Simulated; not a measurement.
# H_i (bond centre, by S) (+1) in a 56-atom cell of MgSc2S4 (Fd-3m)

Wanted: the geometry of H_i (bond centre, by S) at charge +1 in MgSc2S4 (Fd-3m), and the states that it brings. We take a cell of 56 host atoms with 1 H put in.

Main program and level: unnamed code; plane-wave PAW DFT, PBEsol; relaxation and single points of a defect supercell at fixed charge in a uniform background.

## (1) Set-up

The cell holds 57 atoms: 8 Mg, 16 Sc, 32 S and 1 H. Cell: a = 10.581 Å, b = 10.581 Å, c = 10.581 Å, α = 90.0°, β = 90.0°, γ = 90.0°. It derives from MgSc2S4 (space group Fd-3m). Nearest the centre at fractional (0.316, 0.684, 0.684): H57 at 0.00 Å, Mg6 at 1.22 Å, S26 at 1.22 Å, S42 at 3.07 Å, S38 at 3.07 Å, S54 at 3.07 Å, Sc12 at 3.38 Å, Sc13 at 3.38 Å. The cell carries charge +1.

The host's dielectric constants go in as inputs: 6.61 for the electrons alone, 15.67 with the ions, computed on the host (DFPT, PBEsol).

The cell's shortest repeat is 10.6 Å.

## (2) Relaxing the atoms, PBEsol

Random displacements of about 0.05 Å break the site symmetry at the start, so that the relaxation can reach a distorted minimum if there is one. Forces are taken at one point at (¼, ¼, ¼). The cell holds 1 electron fewer than the neutral one, with a uniform background that keeps it neutral on the whole.

Input file qp1.relax/input.yaml:

```yaml
crystal:
  lattice:
    - [10.58071308, 0.0, 0.0]
    - [0.0, 10.58071308, 0.0]
    - [0.0, 0.0, 10.58071308]
  atoms:
    - { symbol: Mg, position: [0.0, 0.0, 0.0] }
    - { symbol: Mg, position: [0.0, 0.5, 0.5] }
    - { symbol: Mg, position: [0.5, 0.0, 0.5] }
    - { symbol: Mg, position: [0.5, 0.5, 0.0] }
    - { symbol: Mg, position: [0.25, 0.25, 0.25] }
    - { symbol: Mg, position: [0.25, 0.75, 0.75] }
    - { symbol: Mg, position: [0.75, 0.25, 0.75] }
    - { symbol: Mg, position: [0.75, 0.75, 0.25] }
    - { symbol: Sc, position: [0.125, 0.125, 0.625] }
    - { symbol: Sc, position: [0.125, 0.625, 0.125] }
    - { symbol: Sc, position: [0.625, 0.125, 0.125] }
    - { symbol: Sc, position: [0.625, 0.625, 0.625] }
    - { symbol: Sc, position: [0.375, 0.375, 0.625] }
    - { symbol: Sc, position: [0.375, 0.875, 0.125] }
    - { symbol: Sc, position: [0.875, 0.375, 0.125] }
    - { symbol: Sc, position: [0.875, 0.875, 0.625] }
    - { symbol: Sc, position: [0.375, 0.125, 0.875] }
    - { symbol: Sc, position: [0.375, 0.625, 0.375] }
    - { symbol: Sc, position: [0.875, 0.125, 0.375] }
    - { symbol: Sc, position: [0.875, 0.625, 0.875] }
    - { symbol: Sc, position: [0.125, 0.375, 0.875] }
    - { symbol: Sc, position: [0.125, 0.875, 0.375] }
    - { symbol: Sc, position: [0.625, 0.375, 0.375] }
    - { symbol: Sc, position: [0.625, 0.875, 0.875] }
    - { symbol: S, position: [0.38308278, 0.11691722, 0.11691722] }
    - { symbol: S, position: [0.38308278, 0.61691722, 0.61691722] }
    - { symbol: S, position: [0.88308278, 0.11691722, 0.61691722] }
    - { symbol: S, position: [0.88308278, 0.61691722, 0.11691722] }
    - { symbol: S, position: [0.36691722, 0.36691722, 0.86691722] }
    - { symbol: S, position: [0.36691722, 0.86691722, 0.36691722] }
    - { symbol: S, position: [0.86691722, 0.36691722, 0.36691722] }
    - { symbol: S, position: [0.86691722, 0.86691722, 0.86691722] }
    - { symbol: S, position: [0.36691722, 0.13308278, 0.63308278] }
    - { symbol: S, position: [0.36691722, 0.63308278, 0.13308278] }
    - { symbol: S, position: [0.86691722, 0.13308278, 0.13308278] }
    - { symbol: S, position: [0.86691722, 0.63308278, 0.63308278] }
    - { symbol: S, position: [0.11691722, 0.11691722, 0.38308278] }
    - { symbol: S, position: [0.11691722, 0.61691722, 0.88308278] }
    - { symbol: S, position: [0.61691722, 0.11691722, 0.88308278] }
    - { symbol: S, position: [0.61691722, 0.61691722, 0.38308278] }
    - { symbol: S, position: [0.38308278, 0.38308278, 0.38308278] }
    - { symbol: S, position: [0.38308278, 0.88308278, 0.88308278] }
    - { symbol: S, position: [0.88308278, 0.38308278, 0.88308278] }
    - { symbol: S, position: [0.88308278, 0.88308278, 0.38308278] }
    - { symbol: S, position: [0.13308278, 0.36691722, 0.63308278] }
    - { symbol: S, position: [0.13308278, 0.86691722, 0.13308278] }
    - { symbol: S, position: [0.63308278, 0.36691722, 0.13308278] }
    - { symbol: S, position: [0.63308278, 0.86691722, 0.63308278] }
    - { symbol: S, position: [0.13308278, 0.13308278, 0.86691722] }
    - { symbol: S, position: [0.13308278, 0.63308278, 0.36691722] }
    - { symbol: S, position: [0.63308278, 0.13308278, 0.36691722] }
    - { symbol: S, position: [0.63308278, 0.63308278, 0.86691722] }
    - { symbol: S, position: [0.11691722, 0.38308278, 0.11691722] }
    - { symbol: S, position: [0.11691722, 0.88308278, 0.61691722] }
    - { symbol: S, position: [0.61691722, 0.38308278, 0.61691722] }
    - { symbol: S, position: [0.61691722, 0.88308278, 0.11691722] }
  supercell: [1, 1, 1]
  defects:
    - { interstitial: { symbol: H, position: [0.316325, 0.683675, 0.683675] } }
total_charge: 1
basis:
  ecutwfc: 420
  xc_grid: 2
hamiltonian:
  xc: pbesol
kpoints:
  mp_grid: { grid: [1, 1, 1], shift: [0.25, 0.25, 0.25] }
scf:
  occupations: { method: fixed }
  max_iter: 60
output:
  forces: true
  charged_corrections: { epsilon: 6.61, static_epsilon: 15.67 }
relax:
  f_tol: 0.02
  max_steps: 80
  random_displacement: { amplitude: 0.05, seed: 3901 }
checkpoint:
  write: "../qp1.relax.run"
  compress: false
  write_wavefunctions: true
  write_every: 100000
```

Command:

```
$ dft run input.yaml --threads 4 --pin off --max-ram 7536MiB --backend cpu --events-out ev --progress --plain --runs-dir out
```

Numbers of over 12 decimals in the logs are rounded to 6 here.

Log:

```text
[... repeated set-up lines and file paths are left out, and long positions are rounded to six places ...]
Engine: dft, aarch64-unknown-linux-gnu
Pseudopotentials: kind: paw
Pseudopotential: Mg, paw, valence charge 10, recommended cutoff 420 eV (normal), Mg.paw
Pseudopotential: Sc, paw, valence charge 11, recommended cutoff 420 eV (normal), Sc.paw
Pseudopotential: S, paw, valence charge 6, recommended cutoff 420 eV (normal), S.paw
Pseudopotential: H, paw, valence charge 1, recommended cutoff 420 eV (normal), H.paw
Functional definition: PBEsol
  exchange = pbesol_x
  correlation = pbesol_c
Crystal: 57 atoms, lattice volume = 1184.527 Å³
Basis set: ecut = 420 eV, 23031 PW (Γ), exchange–correlation on 144×144×144 points (8 copies of the dense FFT grid, shifted against one another)
Bands: 281, of which v1, the nominal top of the filled ones, is band 224 counted from 1 (223 counted from 0)
Symmetry: 1 space group operations
k-points: 1
Non-local potential: Mg, projectors of the file, l = 0: 3, l = 1: 2, l = 2: 1
Non-local potential: Sc, projectors of the file, l = 0: 3, l = 1: 2, l = 2: 3, l = 3: 1
Non-local potential: S, projectors of the file, l = 0: 2, l = 1: 2, l = 2: 2
Non-local potential: H, projectors of the file, l = 0: 2, l = 1: 1
PAW form: soft (Blöchl's): semilocal exchange-correlation on the pseudo side does not see the compensation charge
PAW frozen core: Mg, regenerated for the run's functional, and the local potential with it (the file was generated under x = pbe(κ = 0.804, μ = 0.219515), c = pbe(β = 0.066725))
PAW frozen core: Sc, regenerated for the run's functional, and the local potential with it (the file was generated under x = pbe(κ = 0.804, μ = 0.219515), c = pbe(β = 0.066725))
PAW frozen core: S, regenerated for the run's functional, and the local potential with it (the file was generated under x = pbe(κ = 0.804, μ = 0.219515), c = pbe(β = 0.066725))
PAW one-centre angular grid: Mg, 110 points (default); XC on 64 Gauss nodes
PAW one-centre angular grid: Sc, 590 points (default); XC on 64 Gauss nodes
PAW one-centre angular grid: S, 110 points (default); XC on 64 Gauss nodes
PAW one-centre angular grid: H, 110 points (default); XC on 64 Gauss nodes
Initial density: superposition of atomic densities (neutral atoms scaled as one to the charged cell's electrons: chi_scale 0, normalization atom), corrected by the library's trained network
Initial wavefunctions: pseudopotential atomic-orbital guess
Functional: x = pbesol(κ = 0.804, μ = 0.123457), c = pbesol(β = 0.046)
SCF iter   1: F=—  HF=-77513.878528 eV  |F-HF|=—  |Δ(HF+E_count)|=         —  Δρ=6.43e-3  dr2=1.04e0  ethr=1.77e-3  ⟨swp⟩=5.0  Hψ=782  notcnv=0  defer=53
preconditioner: auto → Resta (q_TF=auto, 2.320 Å⁻¹)  ε∞=6.3  [insulator: Δε(μ)=1.605 eV  Ē_g=7.510 eV  n_scr=250 (ndim 8)  ℏωp=17.3 eV  f_vac=0.021  ε∞_Penn≈6.3]
SCF iter   2: F=—  HF=-77513.655907 eV  |F-HF|=—  |Δ(HF+E_count)|=   2.23e-1  Δρ=2.22e-3  dr2=9.59e-2  ethr=2.31e-4  ⟨swp⟩=3.0  Hψ=433  notcnv=0  defer=55
SCF iter   3: F=—  HF=-77513.635356 eV  |F-HF|=—  |Δ(HF+E_count)|=   2.06e-2  Δρ=1.08e-3  dr2=2.27e-2  ethr=2.14e-5  ⟨swp⟩=4.0  Hψ=411  notcnv=0  defer=55
SCF iter   4: F=—  HF=-77513.630881 eV  |F-HF|=—  |Δ(HF+E_count)|=   4.47e-3  Δρ=2.42e-4  dr2=1.13e-3  ethr=5.06e-6  ⟨swp⟩=4.0  Hψ=504  notcnv=0  defer=55
SCF iter   5: F=—  HF=-77513.631428 eV  |F-HF|=—  |Δ(HF+E_count)|=   5.47e-4  Δρ=9.54e-5  dr2=2.00e-4  ethr=2.52e-7  ⟨swp⟩=2.0  Hψ=408  notcnv=0  defer=55
SCF iter   6: F=—  HF=-77513.631419 eV  |F-HF|=—  |Δ(HF+E_count)|=   9.07e-6  Δρ=3.27e-5  dr2=1.84e-5  ethr=4.47e-8  ⟨swp⟩=2.0  Hψ=447  notcnv=0  defer=55
SCF iter   7: F=-77513.631426 eV  HF=-77513.631425 eV  |F-HF|=6.84e-7  |Δ(HF+E_count)|=   6.47e-6  Δρ=9.50e-6  dr2=1.81e-6  ethr=2.23e-9  ⟨swp⟩=4.0  Hψ=908  notcnv=0
SCF 1 converged in 7 iterations: F = -77513.631426 eV  dr2 = 1.81e-6
  greatest PAW one-centre occupation: 1.001 electrons in one spin orbital (limit 2), on the Mg atom at site 5 (counted from 0), in its partial waves of l = 1
relax step   1: F+E_penalty+E_count = -77513.63142580 eV  Δ(F+E_penalty+E_count) = +0.000e0 eV  max|allowed force component| = 9.141e0 eV/Å  Δτ_max = 0.0000 Å  (7 SCF iters, dr2 threshold 1.00e-5 eV, accepted)
[... the SCF cycles and remarks between the steps are left out from here to the last step ...]
relax step   2: F+E_penalty+E_count = -77516.16199715 eV  Δ(F+E_penalty+E_count) = -2.531e0 eV  max|allowed force component| = 5.196e0 eV/Å  Δτ_max = 0.1993 Å  (6 SCF iters, dr2 threshold 1.00e-4 eV, accepted)
relax step   3: F+E_penalty+E_count = -77517.70241019 eV  Δ(F+E_penalty+E_count) = -1.540e0 eV  max|allowed force component| = 1.983e0 eV/Å  Δτ_max = 0.1896 Å  (5 SCF iters, dr2 threshold 1.00e-4 eV, accepted)
relax step   4: F+E_penalty+E_count = -77518.24905194 eV  Δ(F+E_penalty+E_count) = -5.466e-1 eV  max|allowed force component| = 8.460e-1 eV/Å  Δτ_max = 0.1945 Å  (5 SCF iters, dr2 threshold 1.00e-4 eV, accepted)
relax step   5: F+E_penalty+E_count = -77518.47827794 eV  Δ(F+E_penalty+E_count) = -2.292e-1 eV  max|allowed force component| = 4.690e-1 eV/Å  Δτ_max = 0.1947 Å  (5 SCF iters, dr2 threshold 1.00e-4 eV, accepted)
relax step   6: F+E_penalty+E_count = -77518.62827538 eV  Δ(F+E_penalty+E_count) = -1.500e-1 eV  max|allowed force component| = 4.449e-1 eV/Å  Δτ_max = 0.2000 Å  (5 SCF iters, dr2 threshold 4.00e-5 eV, accepted)
relax step   7: F+E_penalty+E_count = -77518.76682686 eV  Δ(F+E_penalty+E_count) = -1.386e-1 eV  max|allowed force component| = 2.931e-1 eV/Å  Δτ_max = 0.1948 Å  (5 SCF iters, dr2 threshold 6.08e-5 eV, accepted)
relax step   8: F+E_penalty+E_count = -77518.87774825 eV  Δ(F+E_penalty+E_count) = -1.109e-1 eV  max|allowed force component| = 2.843e-1 eV/Å  Δτ_max = 0.2000 Å  (5 SCF iters, dr2 threshold 3.73e-5 eV, accepted)
relax step   9: F+E_penalty+E_count = -77518.97671865 eV  Δ(F+E_penalty+E_count) = -9.897e-2 eV  max|allowed force component| = 2.150e-1 eV/Å  Δτ_max = 0.1949 Å  (5 SCF iters, dr2 threshold 3.51e-5 eV, accepted)
relax step  10: F+E_penalty+E_count = -77519.04939016 eV  Δ(F+E_penalty+E_count) = -7.267e-2 eV  max|allowed force component| = 1.197e-1 eV/Å  Δτ_max = 0.1950 Å  (5 SCF iters, dr2 threshold 2.64e-5 eV, accepted)
relax step  11: F+E_penalty+E_count = -77519.06246259 eV  Δ(F+E_penalty+E_count) = -1.307e-2 eV  max|allowed force component| = 1.146e-1 eV/Å  Δτ_max = 0.1937 Å  (6 SCF iters, dr2 threshold 4.45e-6 eV, accepted)
relax step  12: F+E_penalty+E_count = -77519.06870351 eV  Δ(F+E_penalty+E_count) = -6.241e-3 eV  max|allowed force component| = 4.434e-2 eV/Å  Δτ_max = 0.0496 Å  (5 SCF iters, dr2 threshold 4.08e-6 eV, accepted)
SCF iter   1: F=—  HF=-77519.070157 eV  |F-HF|=—  |Δ(HF+E_count)|=         —  Δρ=5.26e-4  dr2=2.19e-3  ethr=6.81e-6  ⟨swp⟩=5.0  Hψ=609  notcnv=0  defer=55
SCF iter   2: F=—  HF=-77519.069935 eV  |F-HF|=—  |Δ(HF+E_count)|=   2.22e-4  Δρ=2.81e-4  dr2=5.22e-4  ethr=4.89e-7  ⟨swp⟩=2.0  Hψ=300  notcnv=0  defer=54
SCF iter   3: F=—  HF=-77519.069949 eV  |F-HF|=—  |Δ(HF+E_count)|=   1.41e-5  Δρ=4.37e-5  dr2=2.75e-5  ethr=1.17e-7  ⟨swp⟩=2.0  Hψ=430  notcnv=0  defer=51
SCF iter   4: F=—  HF=-77519.070442 eV  |F-HF|=—  |Δ(HF+E_count)|=   4.94e-4  Δρ=1.37e-5  dr2=4.05e-6  ethr=6.14e-9  ⟨swp⟩=2.0  Hψ=446  notcnv=0  defer=51
SCF iter   5: F=—  HF=-77519.070443 eV  |F-HF|=—  |Δ(HF+E_count)|=   8.51e-7  Δρ=4.86e-6  dr2=6.16e-7  ethr=9.04e-10  ⟨swp⟩=2.0  Hψ=406  notcnv=0  defer=51
SCF iter   6: F=-77519.070444 eV  HF=-77519.070444 eV  |F-HF|=8.64e-9  |Δ(HF+E_count)|=   2.19e-7  Δρ=1.88e-6  dr2=8.15e-8  ethr=2.23e-11  ⟨swp⟩=4.0  Hψ=909  notcnv=0
SCF 13 converged in 6 iterations: F = -77519.070444 eV  dr2 = 8.15e-8
relax step  13: F+E_penalty+E_count = -77519.07044356 eV  Δ(F+E_penalty+E_count) = -1.740e-3 eV  max|allowed force component| = 7.984e-3 eV/Å  Δτ_max = 0.0326 Å  (6 SCF iters, accepted)
NSCF: frozen V_eff on 1 k-points
the band table was solved once a step of the walk had ended and its energy, with any forces and stress, was formed, with the checks that follow a solve (1180 applications of the Hamiltonian). They found nothing against the state; [...]
SCF converged after 6 iterations
Free energy (F): -77519.070444 eV
Harris-Foulkes:  -77519.070444 eV  (|F-HF|=8.64e-9)
Internal energy: -77519.070444 eV  (E = F + TS)
E sigma→0 (E₀):  -77519.070444 eV
Fermi energy:    5.799342 eV
--- Per-component energies (eV) ---
  E_band       = -5827.714819
  E_kinetic    = 8242.320765
  E_local      = -33637.207895  (includes V_loc(G=0)·N_el)
  E_nonlocal   = 2972.921912
  E_hartree    = 11999.190236
  E_xc         = -4997.528659
  E_vxc        = -5201.038585  (∫ρ·V_xc dr)
  E_paw        = -35840.670329  (= ΣΔE_a)
  E_vpaw       = -2203.103034  (= ΣTr[D̂ρ^β])
  E_aug_tail   = -0.000915  (compensation charges beyond the density's cutoff)
  E_ewald      = -26262.613235
  E_core_change = 4.517676  (= ΣΔE_core)
  E_smearing   = -0.000000  (= −TS)
  E_closure    = -0.000000  (closes the sum)
  E_deformation_potential = 13.527391  (in the stress; not in F)
  Σ components = -77519.070444   (vs F -77519.070444, Δ=0.00e0)
--- Forces (eV/Å), atoms counted from 1 ---
  atom   1  Mg     0.00430592    -0.00094830    -0.00100990
  atom   2  Mg     0.00325413     0.00105442     0.00101968
  [... 3 atoms left out ...]
  atom   6  Mg     0.00088377    -0.00252222    -0.00038545
  [... 5 atoms left out ...]
  atom  12  Sc    -0.00079181    -0.00236721    -0.00113542
  atom  13  Sc     0.00037871    -0.00553679     0.00185872
  [... 4 atoms left out ...]
  atom  18  Sc     0.00007085     0.00115126    -0.00394208
  [... 7 atoms left out ...]
  atom  26  S     -0.00674980     0.00430162     0.00397863
  [... 11 atoms left out ...]
  atom  38  S     -0.00434144     0.00097436     0.00215106
  [... 3 atoms left out ...]
  atom  42  S     -0.00019787     0.00110159     0.00157278
  [... 2 atoms left out ...]
  atom  45  S     -0.00075264     0.00217176    -0.00140084
  [... 8 atoms left out ...]
  atom  54  S     -0.00389900     0.00164687    -0.00153090
  [... 2 atoms left out ...]
  atom  57  H     -0.00145598    -0.00007941     0.00066675
  max |Σ_I F_I| component: 2.58e-5 eV/Å
--- Charged-cell corrections in eV (Makov–Payne, q = +1.000 e, ε = 15.670) ---
  F (periodic)     = -77519.070444  (uncorrected; the corrections below are reported, never added to it)
  E_corr1          = +0.123209  (monopole, q²α_M/2εL)
  F Makov-Payne    = -77518.947234  (F + E_corr1; no measured alignment; for a localised charge, not one spread in a band: unchecked)
  no potential alignment in this run, which stands beside a crystal: run the host's input off dft write-host-input, and read the two finished runs by dft place-levels (neither reads a slab, a wire or a sheet, whose cell leaves a vacuum)
--- Band table (eV) ---
  k-point 0: bands = ["-68.9424", "-68.4757", "-68.4034", "-68.4033", [... 273 left out ...] "10.0913", "10.1206", "10.1466", "10.1800"]
--- Relaxed structure (13 steps of the walk, 13 accepted, 0 SCFs on fresh bases) ---
  F+E_penalty+E_count = -77519.07044356 eV   max|allowed force component| = 7.984e-3 eV/Å
  atoms:
    - { symbol: Mg, position: [-0.012874, 0.011899, 0.012015] }
    - { symbol: Mg, position: [0.005437, 0.498466, 0.498584] }
    [... 3 atoms left out ...]
    - { symbol: Mg, position: [0.153317, 0.844518, 0.844578] }
    [... 5 atoms left out ...]
    - { symbol: Sc, position: [0.635269, 0.624660, 0.624742] }
    - { symbol: Sc, position: [0.374060, 0.364035, 0.626381] }
    [... 4 atoms left out ...]
    - { symbol: Sc, position: [0.374079, 0.626271, 0.364127] }
    [... 7 atoms left out ...]
    - { symbol: S, position: [0.388512, 0.611558, 0.611646] }
    [... 11 atoms left out ...]
    - { symbol: S, position: [0.121941, 0.612705, 0.877446] }
    [... 3 atoms left out ...]
    - { symbol: S, position: [0.385640, 0.876789, 0.876899] }
    [... 2 atoms left out ...]
    - { symbol: S, position: [0.133344, 0.360984, 0.633125] }
    [... 8 atoms left out ...]
    - { symbol: S, position: [0.121919, 0.877347, 0.612831] }
    [... 2 atoms left out ...]
    - { symbol: H, position: [0.323078, 0.689969, 0.689867] }
```

Elapsed: 2.7 min, on 4 threads of Arm Neoverse V1, shared host; peak memory 2 GiB.

The steps of the relaxation:

| step | energy less that of the first step (eV) | largest force component (eV/Å) |
| --- | --- | --- |
| 1 | 0.0000 | 9.1411 |
| 2 | -2.5306 | 5.1955 |
| 3 | -4.0710 | 1.9831 |
| 4 | -4.6176 | 0.8460 |
| 5 | -4.8469 | 0.4690 |
| 6 | -4.9968 | 0.4449 |
| 7 | -5.1354 | 0.2931 |
| 8 | -5.2463 | 0.2843 |
| 9 | -5.3453 | 0.2150 |
| 10 | -5.4180 | 0.1197 |
| 11 | -5.4310 | 0.1146 |
| 12 | -5.4373 | 0.0443 |
| 13 | -5.4390 | 0.0080 |

The atoms that moved most (Å, from the sites as typed, ahead of the random displacement, the mean shift of all atoms taken out):

| atom | dx | dy | dz | length |
| --- | --- | --- | --- | --- |
| Mg6 | -1.017 | 1.000 | 1.000 | 1.742 |
| Mg1 | -0.130 | 0.126 | 0.126 | 0.221 |
| S32 | 0.178 | -0.024 | -0.024 | 0.181 |
| S49 | 0.018 | -0.177 | -0.019 | 0.179 |
| S46 | 0.018 | -0.019 | -0.177 | 0.179 |
| H57 | 0.077 | 0.067 | 0.064 | 0.121 |
| Sc18 | -0.004 | 0.013 | -0.116 | 0.117 |
| Sc13 | -0.004 | -0.116 | 0.013 | 0.117 |

The largest force component ends at 0.0080 eV/Å, within the tolerance of 0.02 eV/Å. The energy fell by 5.44 eV, counted from the randomly displaced start.

Neighbours of H57 at the end:

```csv
atom,distance (Å)
S26,1.361
S42,2.874
Mg6,2.929
S54,3.021
S38,3.023
Sc12,3.444
Sc18,3.553
Sc13,3.555
```

(Part 1 of 2 ends here.)

[Logs are printed without paths, hosts, clocks, repeated set-up lines and the standing remarks that a program may print on its own settings, such as how far it seeks lower states.]

[Hosts, paths, dates, database ids (printed as entryN), source tags and the programs' standing remarks are cut or masked in the printed files.]

[A defect's name tells the site on which it was built; relaxed atoms can leave that site.]

[For some hosts the program warned that the k-mesh of the response run may be too coarse for force constants and the static dielectric constant; such warnings are not shown here.]
